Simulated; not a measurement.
**Bands, cutoff and cost in G0W0 for SnO2 (Pnnm)**

Aim: see how the G0W0 gap of SnO2 (Pnnm) on LDA moves with empty bands and screening cutoff, and what each rung costs.

Main program and level: unnamed code; G0W0 on LDA, plane waves, PAW; PAW set soft_1.

This is a report of a sequence of runs, with most program output left out.

### 1. Starting point

It takes space group Pnnm (No. 58, orthorhombic). The conventional cell has a = 4.788 Å, b = 4.867 Å, c = 3.241 Å, α = 90.00°, β = 90.00°, γ = 90.00°. Sn has 6 O at 2.09 to 2.10 Å nearest. Nearest to O lie 3 Sn at 2.09 to 2.10 Å. Farther neighbours and most contacts between anions are not listed.

The cell and positions are those that the Materials Project relaxed with its own functionals (PBE, PBE+U or r2SCAN), kept fixed. This is not the form that SnO2 usually takes at ambient conditions.

### 2. 98 empty bands, screening to 69 eV

Now the one-shot GW correction: screening in the RPA, then the self-energy of the levels asked for. This step takes PAW set soft_1 files.

Contents of input.yaml:

```yaml
crystal:
  lattice:
    - [4.788004, 0.0, 0.0]
    - [0.0, 4.866582, 0.0]
    - [0.0, 0.0, 3.240898]
  atoms:
    - { symbol: Sn, position: [0.5, 0.5, 0.5] }
    - { symbol: Sn, position: [0.0, 0.0, 0.0] }
    - { symbol: O, position: [0.291855, 0.321042, 0.0] }
    - { symbol: O, position: [0.791855, 0.178958, 0.5] }
    - { symbol: O, position: [0.208145, 0.821042, 0.5] }
    - { symbol: O, position: [0.708145, 0.678958, 0.0] }
kpoints:
  mp_grid: { grid: [4, 4, 6] }
hamiltonian:
  xc: lda
  pseudopotentials: { kind: paw, paw: { folder: soft_1 }, xc_functional: pbe }
scf:
  occupations: { method: fixed }
gw:
  n_empty_bands: 98
  ecut_chi: 69
  qp_bands: [v2, c2]
  qp_kpoints: band_edges
  screening: { model: contour_deformation }
```

On the command line:

```
$ dft run input.yaml --threads 2 --pin off --max-ram 92160MiB --backend cuda --events-out ev --progress --plain --runs-dir out --devices 1 --max-vram 13GiB
```

Run time: 28 s. Hardware: 1 × NVIDIA H100 80GB HBM3 (shared by 6 runs) with 2 threads of AMD EPYC 7R13 (Zen 3), shared host; peak memory 1.2 GiB; 41 s of CPU time.

This step gave:

| Item | Value |
| --- | --- |
| bands summed | 124 |
| RPA ε∞ on this mesh (eigenvalues) | 5.268, 5.557, 5.581 |
| plane waves in the screening matrix | 97 |
| q-points in the mesh | 96 |
| G0W0 gap on the mesh | 1.873 eV |
| k of the valence top | 0, 0, 0 |
| k of the conduction bottom | 0, 0, 0 |
| starting gap on the mesh | 0.6854 eV |
| Z at the valence top | 0.7347 |
| Z at the conduction bottom | 0.8006 |
| least direct G0W0 gap on the computed points | 1.873 eV |

The gap on the mesh goes from 0.69 eV to 1.87 eV, a correction of +1.19 eV. Between the two edge states, bare exchange in place of the xc potential would open the gap by 8.59 eV, and correlation takes back 7.40 eV.

### 3. 277 empty bands, screening to 138 eV

Another rung: the empty bands reach about as high as the screening cutoff, so the two stay in balance.

input.yaml: that of step 2 with these lines changed.

```diff
@@ -20,4 +20,4 @@
 gw:
-  n_empty_bands: 98
-  ecut_chi: 69
+  n_empty_bands: 277
+  ecut_chi: 138
   qp_bands: [v2, c2]
```

Wall time 88 s (1 × NVIDIA H100 80GB HBM3 (shared by 6 runs) with 2 threads); peak memory 1.8 GiB.

This step gave:

| Property | Result |
| --- | --- |
| bands summed | 303 |
| RPA ε∞ on this mesh (eigenvalues) | 5.182, 5.449, 5.475 |
| plane waves in the screening matrix | 275 |
| q-points in the mesh | 96 |
| G0W0 gap on the mesh | 1.930 eV |
| k of the valence top | 0, 0, 0 |
| k of the conduction bottom | 0, 0, 0 |
| starting gap on the mesh | 0.6854 eV |
| Z at the valence top | 0.7296 |
| Z at the conduction bottom | 0.7932 |
| least direct G0W0 gap on the computed points | 1.930 eV |

Against the run with 4×4×6 mesh, 98 empty bands, screening to 69 eV, PAW set soft_1 files, the gap moves by +0.06 eV.

### 4. 598 empty bands, screening to 230 eV

input.yaml: that of step 3 with these lines changed.

```diff
@@ -20,4 +20,4 @@
 gw:
-  n_empty_bands: 277
-  ecut_chi: 138
+  n_empty_bands: 598
+  ecut_chi: 230.0
   qp_bands: [v2, c2]
```

Elapsed: 72 s, on 1 × NVIDIA H100 80GB HBM3 (shared by 6 runs) with 2 threads; peak memory 4 GiB.

This step gave:

```
bands summed                                 : 624
RPA ε∞ on this mesh (eigenvalues)            : 5.140, 5.409, 5.435
plane waves in the screening matrix          : 583
G0W0 gap on the mesh                         : 1.950 eV
k of the valence top                         : 0, 0, 0
k of the conduction bottom                   : 0, 0, 0
starting gap on the mesh                     : 0.6854 eV
least direct G0W0 gap on the computed points : 1.950 eV
```

Against the run with 4×4×6 mesh, 277 empty bands, screening to 138 eV, PAW set soft_1 files, the gap moves by +0.02 eV.

### 5. Changing the k mesh: 4×4×4 mesh, 277 empty bands, screening to 138 eV, PAW set soft_1 files

A second mesh at equal bands and cutoff isolates the sampling error. Bands and cutoff differ from the step before, so it is read against an earlier run that matches them.

input.yaml: that of step 4 with these lines changed.

```diff
@@ -13,3 +13,3 @@
 kpoints:
-  mp_grid: { grid: [4, 4, 6] }
+  mp_grid: { grid: [4, 4, 4] }
 hamiltonian:
@@ -20,4 +20,4 @@
 gw:
-  n_empty_bands: 598
-  ecut_chi: 230.0
+  n_empty_bands: 277
+  ecut_chi: 138
   qp_bands: [v2, c2]
```

Wall time 53 s (1 × NVIDIA H100 80GB HBM3 (shared by 6 runs) with 2 threads); peak memory 1.6 GiB.

This step gave:

```
bands summed                                 : 303
RPA ε∞ on this mesh (eigenvalues)            : 5.433, 5.880, 5.913
plane waves in the screening matrix          : 275
G0W0 gap on the mesh                         : 1.909 eV
k of the valence top                         : 0, 0, 0
k of the conduction bottom                   : 0, 0, 0
starting gap on the mesh                     : 0.6843 eV
least direct G0W0 gap on the computed points : 1.909 eV
```

Against the run with 4×4×6 mesh, 277 empty bands, screening to 138 eV, PAW set soft_1 files, the gap moves by −0.02 eV.

### 6. Changing the frequency model: 4×4×6 mesh, 277 empty bands, screening to 138 eV, plasmon pole, PAW set soft_1 files

A plasmon pole stands in for the full frequency dependence of the screening; this run shows what that costs in accuracy.

input.yaml: that of step 5 with these lines changed.

```diff
@@ -13,3 +13,3 @@
 kpoints:
-  mp_grid: { grid: [4, 4, 4] }
+  mp_grid: { grid: [4, 4, 6] }
 hamiltonian:
@@ -24,2 +24,2 @@
   qp_kpoints: band_edges
-  screening: { model: contour_deformation }
+  screening: { model: godby_needs }
```

Wall time 59 s (1 × NVIDIA H100 80GB HBM3 (shared by 6 runs) with 2 threads); peak memory 2 GiB.

This step gave:

```yaml
bands_summed: 303
plasmon_pole_fit_frequency: 30.81 eV
rpa_eps_infinity_on_this_mesh_eigenvalues: 5.182, 5.449, 5.475
plane_waves_in_the_screening_matrix: 275
g0w0_gap_on_the_mesh: 2.000 eV
k_of_the_valence_top: 0, 0, 0
k_of_the_conduction_bottom: 0, 0, 0
starting_gap_on_the_mesh: 0.6854 eV
least_direct_g0w0_gap_on_the_computed_points: 2.000 eV
```

Against the run with 4×4×6 mesh, 277 empty bands, screening to 138 eV, PAW set soft_1 files, the gap moves by +0.07 eV.

### 7. Changing the files: 4×4×6 mesh, 277 empty bands, screening to 138 eV, hard PAW files

Other atomic data (hard PAW) test the pseudisation: the cutoff goes from 420 to 930 eV and the valence electrons from 52 to 68, which opens shells that were frozen.

This step: G0W0 on LDA, plane waves, PAW.

input.yaml: that of step 6 with these lines changed.

```diff
@@ -16,3 +16,3 @@
   xc: lda
-  pseudopotentials: { kind: paw, paw: { folder: soft_1 }, xc_functional: pbe }
+  pseudopotentials: { kind: paw, source: dft }
 scf:
@@ -24,2 +24,2 @@
   qp_kpoints: band_edges
-  screening: { model: godby_needs }
+  screening: { model: contour_deformation }
```

Wall time 88 s (1 × NVIDIA H100 80GB HBM3 (shared by 6 runs) with 2 threads); peak memory 2.6 GiB.

This step gave:

- bands summed: 311
- RPA ε∞ on this mesh (eigenvalues): 5.174, 5.442, 5.468
- plane waves in the screening matrix: 275
- G0W0 gap on the mesh: 1.967 eV
- k of the valence top: 0, 0, 0
- k of the conduction bottom: 0, 0, 0
- starting gap on the mesh: 0.6858 eV
- least direct G0W0 gap on the computed points: 1.967 eV

Against the run with 4×4×6 mesh, 277 empty bands, screening to 138 eV, PAW set soft_1 files, the gap moves by +0.04 eV.

### 8. Convergence and cost

Times are wall times on 1 × NVIDIA H100 80GB HBM3 (shared by 6 runs) with 2 threads of AMD EPYC 7R13 (Zen 3), shared host, good to a factor of about two.

```tsv
mesh	files	frequency	bands summed	cutoff (eV)	start (eV)	G0W0 (eV)	time	host memory (GiB)
4×4×6	PAW set soft_1	contour deformation	124	69	0.685	1.873	28 s	1.2
4×4×6	PAW set soft_1	contour deformation	303	138	0.685	1.930	88 s	1.8
4×4×6	PAW set soft_1	contour deformation	624	230	0.685	1.950	72 s	4.0
4×4×4	PAW set soft_1	contour deformation	303	138	0.684	1.909	53 s	1.6
4×4×6	PAW set soft_1	plasmon pole	303	138	0.685	2.000	59 s	2.0
4×4×6	hard PAW	contour deformation	311	138	0.686	1.967	88 s	2.6
```

The parts of the quasiparticle energy at the two band edges (eV; QP = start + Σx + Σc − Vxc):

```tsv
run	edge	start	Σx	Σc	Vxc	Z	QP
124 bands	valence top	8.29	-26.11	4.99	-20.92	0.73	8.08
124 bands	conduction bottom	8.97	-15.73	-2.41	-19.13	0.80	9.95
303 bands	valence top	8.29	-26.11	4.70	-20.92	0.73	7.80
303 bands	conduction bottom	8.97	-15.73	-2.64	-19.13	0.79	9.73
624 bands	valence top	8.29	-26.11	4.49	-20.92	0.73	7.58
624 bands	conduction bottom	8.97	-15.73	-2.83	-19.13	0.79	9.53
```

### 9. Outcome

```yaml
124_bands_69_ev: 1.873 eV
303_bands_138_ev: 1.930 eV
624_bands_230_ev: 1.950 eV
estimated_limit_in_bands_and_cutoff: 1.97 eV
mesh_and_start: 4×4×6, LDA
```

**Reading.** A line in one over the bands through the two highest rungs gives 1.97 eV, +0.02 eV from the top rung; the pair below gives 1.97 eV, in fair agreement. The rungs stand 0.10 eV (124 bands), 0.04 eV (303 bands) and 0.02 eV (624 bands) from it. From 124 to 624 bands the gap moves by +0.08 eV while the time grows 2.6-fold. Σc changes by −0.50 eV at the valence top and −0.42 eV at the conduction bottom, so the levels themselves move more than the gap between them. On the 4×4×4 mesh in place of 4×4×6 the gap differs by −0.02 eV, of which −0.001 eV is already in the start. The plasmon-pole model gives +0.07 eV against contour deformation, 6 % of the correction. Hard PAW files move the gap by +0.04 eV at equal bands and cutoff, +0.0004 eV of it in the start. The cheapest rung within 0.1 eV of this estimate is that with 124 bands (28 s). The 4×4×6 mesh is coarse for this cell (its supercell is 19 Å along the shortest edge). The RPA ε∞ on it, from the LDA start, is 5.14, 5.41 and 5.43; such meshes misread the long-range screening, most where the gap is narrow. The many-body steps are scalar-relativistic: spin-orbit coupling is not in them.

[Paths, hosts, dates, memory and timing lines, banners, echoed tables and standing remarks are left out of the program output.]

[Logs are printed without paths, hosts, clocks, repeated set-up lines and the standing remarks that a program may print on its own settings, such as how far it seeks lower states.]

[Runs of the session that timed out or met a known fault of the program may be left out.]

[Cells called generated may have been cut or substituted from an entry of the Crystallography Open Database or the Materials Project.]

[Hosts, paths, dates, database ids (printed as entryN), source tags and the programs' standing remarks are cut or masked in the printed files.]
